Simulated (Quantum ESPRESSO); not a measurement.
**SiC (F-43m): cell and dielectric tensors by ph.x**

Aim: the relaxed cell of SiC (F-43m) and its electronic and static dielectric tensors, which screen a charged defect from its periodic copies.

Program: Quantum ESPRESSO 7.5. Level of theory: Quantum ESPRESSO plane-wave DFT, PBEsol, GBRV 1.5 PBEsol potentials. Results are calculated unless marked as measured.

**Measured values to reproduce.**

For SiC, 3C (beta, cubic zinc blende) (literature average; scatter up to 0.2), “Infrared properties of SiC particles” (1999, arxiv:astro-ph/9903031) quotes earlier work: ε∞ (high-frequency dielectric constant) 6.49 [average of published experimental values; polytype label garbled in the row, 3C inferred …].

### Step 1. Starting point

Symmetry: F-43m, No. 216, cubic system. Conventional cell: a = 4.357 Å, b = 4.357 Å, c = 4.357 Å, α = 90.00°, β = 90.00°, γ = 90.00°. Si has 4 C at 1.89 Å nearest. Nearest to C lie 4 Si at 1.89 Å. Farther neighbours are not listed.

### Step 2. Relaxing cell and atoms

Linear response needs a structure at rest, so cell and atoms are relaxed first, and a last SCF run takes the basis of the final cell.

pw.in

```
&CONTROL
  calculation = 'vc-relax'
  prefix = 'pwscf'
  outdir = './tmp'
  pseudo_dir = './pseudo'
  tprnfor = .true.
  tstress = .true.
  disk_io = 'low'
  nstep = 70
  forc_conv_thr = 0.00019
  etot_conv_thr = 0.0001
/
&SYSTEM
  ibrav = 0
  nat = 2
  ntyp = 2
  ecutwfc = 40
  ecutrho = 324
  nbnd = 8
  occupations = 'fixed'
/
&ELECTRONS
  conv_thr = 2d-09
  electron_maxstep = 100
  mixing_beta = 0.5
/
&IONS
  ion_dynamics = 'bfgs'
/
&CELL
  press_conv_thr = 0.3
/
ATOMIC_SPECIES
Si    28.0850 si_pbesol_v1.uspp.F.UPF
C     12.0110 c_pbesol_v1.2.uspp.F.UPF
CELL_PARAMETERS angstrom
   0.0000000000    2.1784266000    2.1784266000
   2.1784266000    0.0000000000    2.1784266000
   2.1784266000    2.1784266000    0.0000000000
ATOMIC_POSITIONS crystal
Si     0.0000000000    0.0000000000    0.0000000000
C      0.2500000000    0.2500000000    0.2500000000
K_POINTS automatic
10 10 10 0 0 0
```

Run with:

```sh
OMP_NUM_THREADS=1 mpirun -n 4 pw.x -nk 4 -in pw.in > pw.out
```

Output:

```text
[shortened: banners, details of potentials and solvers, and blank lines are left out]
     Message from routine setup:
     using ibrav=0 with symmetry is DISCOURAGED, use correct ibrav instead
     K-points division:     npool     =       4
     G-vector sticks info
     bravais-lattice index     =            0
     lattice parameter (alat)  =       5.8218  a.u.
     unit-cell volume          =     139.5261 (a.u.)^3
     number of atoms/cell      =            2
     number of atomic types    =            2
     number of electrons       =         8.00
     number of Kohn-Sham states=            8
     kinetic-energy cutoff     =      40.0000  Ry
     charge density cutoff     =     324.0000  Ry
     scf convergence threshold =      2.0E-09
     mixing beta               =       0.5000
     number of iterations used =            8  plain     mixing
     energy convergence thresh.=      1.0E-04
     force convergence thresh. =      1.9E-04
     press convergence thresh. =      3.0E-01
     Exchange-correlation= SLA  PW   PSX  PSC
                           (   1   4  10   8   0   0   0)
     nstep                     =           70
     crystal axes: (cart. coord. in units of alat)
               a(1) = (   0.000000   0.707107   0.707107 )
               a(2) = (   0.707107   0.000000   0.707107 )
               a(3) = (   0.707107   0.707107   0.000000 )
     PseudoPot. # 1 for Si read from file:
     si_pbesol_v1.uspp.F.UPF
     Pseudo is Ultrasoft + core correction, Zval =  4.0
[...]
PseudoPot. # 2 for C  read from file:
     c_pbesol_v1.2.uspp.F.UPF
     Pseudo is Ultrasoft + core correction, Zval =  4.0
     atomic species   valence    mass     pseudopotential
     Si                4.00    28.08500     Si( 1.00)
     C                 4.00    12.01100     C ( 1.00)
     24 Sym. Ops. (no inversion) found
     site n.     atom                  positions (alat units)
         1        Si     tau(   1) = (   0.0000000   0.0000000   0.0000000  )
         2        C      tau(   2) = (   0.3535534   0.3535534   0.3535534  )
     number of k points=    47
                       cart. coord. in units 2pi/alat
        k(    1) = (   0.0000000   0.0000000   0.0000000), wk =   0.0020000
        k(    2) = (   0.0707107   0.0707107  -0.0707107), wk =   0.0160000
[...]
Dense  grid:    13803 G-vectors     FFT dimensions: (  36,  36,  36)
     Smooth grid:     4693 G-vectors     FFT dimensions: (  24,  24,  24)
     starting charge       7.9993, renormalised to       8.0000
     Self-consistent Calculation
     iteration #  1     ecut=    40.00 Ry     beta= 0.50
     total energy              =     -20.96970186 Ry
     estimated scf accuracy    <       0.42687009 Ry
     iteration #  2     ecut=    40.00 Ry     beta= 0.50
[...]
total energy              =     -21.07366774 Ry
     estimated scf accuracy    <       0.00000002 Ry
     iteration #  8     ecut=    40.00 Ry     beta= 0.50
[...]
k = 0.0000 0.0000 0.0000 (   609 PWs)   bands (ev):
    -6.0154   9.4121   9.4121   9.4121  15.6094  16.6541  16.6541  16.6541
          k = 0.0707 0.0707-0.0707 (   585 PWs)   bands (ev):
    -5.8192   8.3972   9.2771   9.2771  15.8581  16.8986  16.8986  16.9366
     [... the bands of further k-points are left out ...]
     highest occupied, lowest unoccupied level (ev):     9.4121   10.6558
!    total energy              =     -21.07366774 Ry
     estimated scf accuracy    <          5.7E-10 Ry
[...]
convergence has been achieved in   8 iterations
     Forces acting on atoms (cartesian axes, Ry/au):
     atom    1 type  1   force =     0.00000000   -0.00000000   -0.00000000
     atom    2 type  2   force =     0.00000000   -0.00000000   -0.00000000
     Total force =     0.000000     Total SCF correction =     0.000000
          total   stress  (Ry/bohr**3)                   (kbar)     P=       -1.15
  -0.00000785   0.00000000   0.00000000           -1.15        0.00        0.00
   0.00000000  -0.00000785   0.00000000            0.00       -1.15        0.00
[...]
number of scf cycles    =   1
     number of bfgs steps    =   0
     enthalpy           new  =     -21.0736677428 Ry
     new trust radius        =       0.0004634562 bohr
[...]
new unit-cell volume =    139.44398 a.u.^3 (    20.66347 Ang^3 )
[...]
CELL_PARAMETERS (angstrom)
   0.000000000   2.177999240   2.177999240
   2.177999240   0.000000000   2.177999240
[...]
ATOMIC_POSITIONS (crystal)
Si              -0.0000000000        0.0000000000        0.0000000000
C                0.2500000000        0.2500000000        0.2500000000
[...]
Self-consistent Calculation
[...]
End of self-consistent calculation
          k = 0.0000 0.0000 0.0000 (   609 PWs)   bands (ev):
    -6.0127   9.4194   9.4194   9.4194  15.6236  16.6655  16.6655  16.6655
          k = 0.0707 0.0707-0.0707 (   585 PWs)   bands (ev):
    -5.8164   8.4045   9.2844   9.2844  15.8714  16.9101  16.9101  16.9488
     [... the bands of further k-points are left out ...]
     highest occupied, lowest unoccupied level (ev):     9.4194   10.6627
!    total energy              =     -21.07366642 Ry
[...]
The total energy is the sum of the following terms:
     one-electron contribution =       5.62363460 Ry
     hartree contribution      =       2.29369933 Ry
     xc contribution           =      -8.05016097 Ry
     ewald contribution        =     -20.94083937 Ry
     convergence has been achieved in   8 iterations
     Forces acting on atoms (cartesian axes, Ry/au):
     atom    1 type  1   force =     0.00000000    0.00000000    0.00000000
     atom    2 type  2   force =     0.00000000    0.00000000    0.00000000
     Total force =     0.000000     Total SCF correction =     0.000000
          total   stress  (Ry/bohr**3)                   (kbar)     P=        0.17
   0.00000117  -0.00000000   0.00000000            0.17       -0.00        0.00
   0.00000000   0.00000117   0.00000000            0.00        0.17        0.00
[...]
JOB DONE.
```

Elapsed: 4.8 s, on 4 MPI ranks of Arm Neoverse V1, shared host; peak memory 0.25 GiB.

The volume goes from 20.68 to 20.66 Å³, a change of -0.1 %.

### Step 3. Response to a field and to displacements

After an SCF run on the relaxed cell, ph.x solves the response to a uniform field (electronic tensor, Born charges) and to each displacement at the zone centre; dynmat.x imposes the sum rule and adds the polar modes' share, which gives the static tensor.

pw.in

```
&CONTROL
  calculation = 'scf'
  prefix = 'pwscf'
  outdir = './tmp'
  pseudo_dir = './pseudo'
  tprnfor = .true.
  disk_io = 'low'
/
&SYSTEM
  ibrav = 0
  nat = 2
  ntyp = 2
  ecutwfc = 40
  ecutrho = 324
  nbnd = 8
  occupations = 'fixed'
/
&ELECTRONS
  conv_thr = 2d-09
  electron_maxstep = 100
  mixing_beta = 0.5
/
ATOMIC_SPECIES
Si    28.0850 si_pbesol_v1.uspp.F.UPF
C     12.0110 c_pbesol_v1.2.uspp.F.UPF
CELL_PARAMETERS angstrom
   0.0000000000    2.1779992399    2.1779992399
   2.1779992399    0.0000000000    2.1779992399
   2.1779992399    2.1779992399    0.0000000000
ATOMIC_POSITIONS crystal
Si     0.0000000000    0.0000000000    0.0000000000
C      0.2500000000    0.2500000000    0.2500000000
K_POINTS automatic
10 10 10 0 0 0
```

ph.in

```
dielectric tensors
&INPUTPH
  prefix = 'pwscf'
  outdir = './tmp'
  tr2_ph = 1d-15
  epsil = .true.
  trans = .true.
  fildyn = 'dyn'
  alpha_mix(1) = 0.5
/
0.0 0.0 0.0
```

dynmat.in

```
&INPUT
  fildyn = 'dyn'
  asr = 'crystal'
  lperm = .true.
/
```

Run with:

```sh
OMP_NUM_THREADS=1 mpirun -n 4 pw.x -nk 4 -in pw.in > pw.out
OMP_NUM_THREADS=1 mpirun -n 4 ph.x -nk 4 -in ph.in > ph.out
OMP_NUM_THREADS=1 dynmat.x -in dynmat.in > dynmat.out
```

Output:

```text
[shortened: banners, details of potentials and solvers, and blank lines are left out]
[banner, memory and clock lines left out]
     ./tmp/pwscf.save/
     IMPORTANT: XC functional enforced from input :
     Exchange-correlation= PBESOL
                           (   1   4  10   8   0   0   0)
     Any further DFT definition will be discarded
     Please, verify this is what you really want
     G-vector sticks info
     Number and degeneracy of irreps per q-point
       N         xq(1)         xq(2)         xq(3)   N irreps
       1   0.000000000   0.000000000   0.000000000       2
        3   3
     Calculation of q =    0.0000000   0.0000000   0.0000000
     dielectric tensors
     bravais-lattice index     =            0
     lattice parameter (alat)  =       5.8207  a.u.
     unit-cell volume          =     139.4440 (a.u.)^3
     number of atoms/cell      =            2
     number of atomic types    =            2
     kinetic-energy cut-off    =      40.0000  Ry
     charge density cut-off    =     324.0000  Ry
     convergence threshold     =      1.0E-15
     beta                      =       0.5000
     number of iterations used =            4
     Exchange-correlation= PBESOL
                           (   1   4  10   8   0   0   0)
     crystal axes: (cart. coord. in units of alat)
               a(1) = (  0.0000  0.7071  0.7071 )
               a(2) = (  0.7071  0.0000  0.7071 )
               a(3) = (  0.7071  0.7071  0.0000 )
     Atoms inside the unit cell:
     site n.  atom      mass           positions (alat units)
        1  Si     28.0850   tau(    1) = (    0.00000    0.00000    0.00000  )
        2  C      12.0110   tau(    2) = (    0.35355    0.35355    0.35355  )
     Computing dynamical matrix for
                    q = (   0.0000000   0.0000000   0.0000000 )
     25 Sym.Ops. (with q -> -q+G )
     G cutoff =  278.0536  (  13803 G-vectors)     FFT grid: ( 36, 36, 36)
     G cutoff =  137.3104  (   4693 G-vectors)  smooth grid: ( 24, 24, 24)
     number of k points=    47
                       cart. coord. in units 2pi/alat
        k(    1) = (   0.0000000   0.0000000   0.0000000), wk =   0.0020000
        k(    2) = (   0.0707107   0.0707107  -0.0707107), wk =   0.0160000
[...]
PseudoPot. # 1 for Si read from file:
     si_pbesol_v1.uspp.F.UPF
     Pseudo is Ultrasoft + core correction, Zval =  4.0
[...]
PseudoPot. # 2 for C  read from file:
     c_pbesol_v1.2.uspp.F.UPF
     Pseudo is Ultrasoft + core correction, Zval =  4.0
     Mode symmetry, T_d (-43m)  point group:
     Electric field:
     Dielectric constant
     Born effective charges as d Force / d E
     Atomic displacements:
     There are    2 irreducible representations
     Representation     1      3 modes -  To be done
     Representation     2      3 modes -  To be done
     Alpha used in Ewald sum =   2.8000
     Electric Fields Calculation
      thresh= 1.000E-02 alpha_mix =  0.500 |ddv_scf|^2 =  7.664E-08
      thresh= 2.768E-05 alpha_mix =  0.500 |ddv_scf|^2 =  5.914E-09
      thresh= 7.690E-06 alpha_mix =  0.500 |ddv_scf|^2 =  1.877E-10
      thresh= 1.370E-06 alpha_mix =  0.500 |ddv_scf|^2 =  1.692E-12
      thresh= 1.301E-07 alpha_mix =  0.500 |ddv_scf|^2 =  3.838E-14
      thresh= 1.959E-08 alpha_mix =  0.500 |ddv_scf|^2 =  2.660E-15
      thresh= 5.158E-09 alpha_mix =  0.500 |ddv_scf|^2 =  3.940E-17
     End of electric fields calculation
          Dielectric constant in cartesian axis
          (       7.082591137       0.000000000       0.000000000 )
          (       0.000000000       7.082591137      -0.000000000 )
          (       0.000000000      -0.000000000       7.082591137 )
          Effective charges (d Force / dE) in cartesian axis without acoustic sum rule applied (asr)
           atom    1  Si    Mean Z*:        2.71727
      Ex  (        2.71727       -0.00000       -0.00000 )
      Ey  (        0.00000        2.71727        0.00000 )
      Ez  (       -0.00000        0.00000        2.71727 )
           atom    2  C     Mean Z*:       -2.72753
      Ex  (       -2.72753        0.00000       -0.00000 )
      Ey  (        0.00000       -2.72753       -0.00000 )
      Ez  (       -0.00000       -0.00000       -2.72753 )
          Effective charges Sum: Mean:       -0.01026
             -0.01026        0.00000       -0.00000
              0.00000       -0.01026       -0.00000
[...]
Effective charges (d Force / dE) in cartesian axis with asr applied:
           atom    1  Si    Mean Z*:        2.72240
      E*x (        2.72240       -0.00000        0.00000 )
      E*y (       -0.00000        2.72240        0.00000 )
      E*z (        0.00000        0.00000        2.72240 )
           atom    2  C     Mean Z*:       -2.72240
      E*x (       -2.72240        0.00000       -0.00000 )
      E*y (        0.00000       -2.72240       -0.00000 )
      E*z (       -0.00000       -0.00000       -2.72240 )
     Representation #   1 modes #   1   2   3
     Self-consistent Calculation
[...]
Self-consistent Calculation
      thresh= 1.000E-02 alpha_mix =  0.500 |ddv_scf|^2 =  1.260E-08
      thresh= 1.123E-05 alpha_mix =  0.500 |ddv_scf|^2 =  2.732E-09
      thresh= 5.227E-06 alpha_mix =  0.500 |ddv_scf|^2 =  4.168E-11
      thresh= 6.456E-07 alpha_mix =  0.500 |ddv_scf|^2 =  4.707E-13
      thresh= 6.861E-08 alpha_mix =  0.500 |ddv_scf|^2 =  1.506E-14
      thresh= 1.227E-08 alpha_mix =  0.500 |ddv_scf|^2 =  8.459E-16
     End of self-consistent calculation
     Convergence has been achieved
     Number of q in the star =    1
     List of q in the star:
          1   0.000000000   0.000000000   0.000000000
          Dielectric constant in cartesian axis
          (       7.082591137       0.000000000       0.000000000 )
          (       0.000000000       7.082591137      -0.000000000 )
          (       0.000000000      -0.000000000       7.082591137 )
          Effective charges (d Force / dE) in cartesian axis without acoustic sum rule applied (asr)
           atom    1  Si    Mean Z*:        2.71727
      Ex  (        2.71727       -0.00000       -0.00000 )
      Ey  (        0.00000        2.71727        0.00000 )
      Ez  (       -0.00000        0.00000        2.71727 )
           atom    2  C     Mean Z*:       -2.72753
      Ex  (       -2.72753        0.00000       -0.00000 )
      Ey  (        0.00000       -2.72753       -0.00000 )
      Ez  (       -0.00000       -0.00000       -2.72753 )
          Effective charges Sum: Mean:       -0.01026
             -0.01026        0.00000       -0.00000
              0.00000       -0.01026       -0.00000
[...]
Effective charges (d Force / dE) in cartesian axis with asr applied:
           atom    1  Si    Mean Z*:        2.72240
      E*x (        2.72240       -0.00000        0.00000 )
      E*y (       -0.00000        2.72240        0.00000 )
      E*z (        0.00000        0.00000        2.72240 )
           atom    2  C     Mean Z*:       -2.72240
      E*x (       -2.72240        0.00000       -0.00000 )
      E*y (        0.00000       -2.72240       -0.00000 )
      E*z (       -0.00000       -0.00000       -2.72240 )
     Diagonalizing the dynamical matrix
     q = (    0.000000000   0.000000000   0.000000000 )
 **************************************************************************
     freq (    1) =      -0.383504 [THz] =     -12.792301 [cm-1]
     freq (    2) =      -0.383504 [THz] =     -12.792301 [cm-1]
     freq (    3) =      -0.383504 [THz] =     -12.792301 [cm-1]
     freq (    4) =      23.658190 [THz] =     789.152269 [cm-1]
     freq (    5) =      23.658190 [THz] =     789.152269 [cm-1]
     freq (    6) =      23.658190 [THz] =     789.152269 [cm-1]
 **************************************************************************
     Mode symmetry, T_d (-43m)  point group:
     freq (   1-   3) =        -12.8  [cm-1]   --> T_2  G_15 P_4   I+R
     freq (   4-   6) =        789.2  [cm-1]   --> T_2  G_15 P_4   I+R
     INITIALIZATION:
     DIELECTRIC CONSTANT AND EFFECTIVE CHARGES:
     DYNAMICAL MATRIX:
      Additional routines
```

Run time: 21 s. Hardware: 4 MPI ranks; peak memory 0.31 GiB; 82 s of CPU time.

dynmat.x ends with

```
# mode   [cm-1]    [THz]      IR
    1     -0.00   -0.0000    0.0000
    2     -0.00   -0.0000    0.0000
    3      0.00    0.0000    0.0000
    4    789.15   23.6582   20.3245
    5    789.15   23.6582   20.3245
    6    789.15   23.6582   20.3245

Electronic dielectric permittivity tensor (relative, adimensional)
         7.082591    0.000000    0.000000
         0.000000    7.082591   -0.000000
         0.000000   -0.000000    7.082591

 ... with zone-center polar mode contributions
        10.451178   -0.000000   -0.000000
        -0.000000   10.451178    0.000000
        -0.000000    0.000000   10.451178
```

Electronic dielectric tensor:

```
7.08 0.00 0.00
0.00 7.08 0.00
0.00 0.00 7.08
```

Static dielectric tensor:

```
10.45  0.00  0.00
 0.00 10.45  0.00
 0.00  0.00 10.45
```

Optical modes at the zone centre without the long-range field (cm⁻¹): 789, 789, 789.

### Step 4. Summary of results

```yaml
electronic_dielectric_constant_mean: 7.08
static_dielectric_constant_mean: 10.45
lowest_optical_mode: 789 cm⁻¹
highest_optical_mode_without_the_long_range_field: 789 cm⁻¹
```

The electrons alone screen by 7.08 on average and the ions raise this to 10.45, so the ions give 32 % of the static constant. All optical modes are real, so the cell is stable against zone-centre distortions; other wavevectors weren't tested. Before the sum rule the lowest modes stood at -13 cm⁻¹, a measure of the numerical error of soft modes. A semilocal functional tends to give too large an electronic constant, the mesh wasn't converged for it, and all is harmonic and at 0 K.

Comparison with the measured values:

| quantity | measured | PBEsol GBRV, Quantum ESPRESSO |
| --- | --- | --- |
| ε∞ (mean of the tensor) | 6.49 | 7.08 (+9.1 %) |

Measured values from arxiv:astro-ph/9903031 (1999).

How well it matches: The ε∞ is off by +9.1 %: fair agreement. The grades are ours: good and fair within 7 and 18 % for the ε∞.

[Logs are printed without paths, hosts, clocks, repeated set-up lines and the standing remarks that a program may print on its own settings, such as how far it seeks lower states.]

[Hosts, paths, dates, database ids (printed as entryN), source tags and the programs' standing remarks are cut or masked in the printed files.]
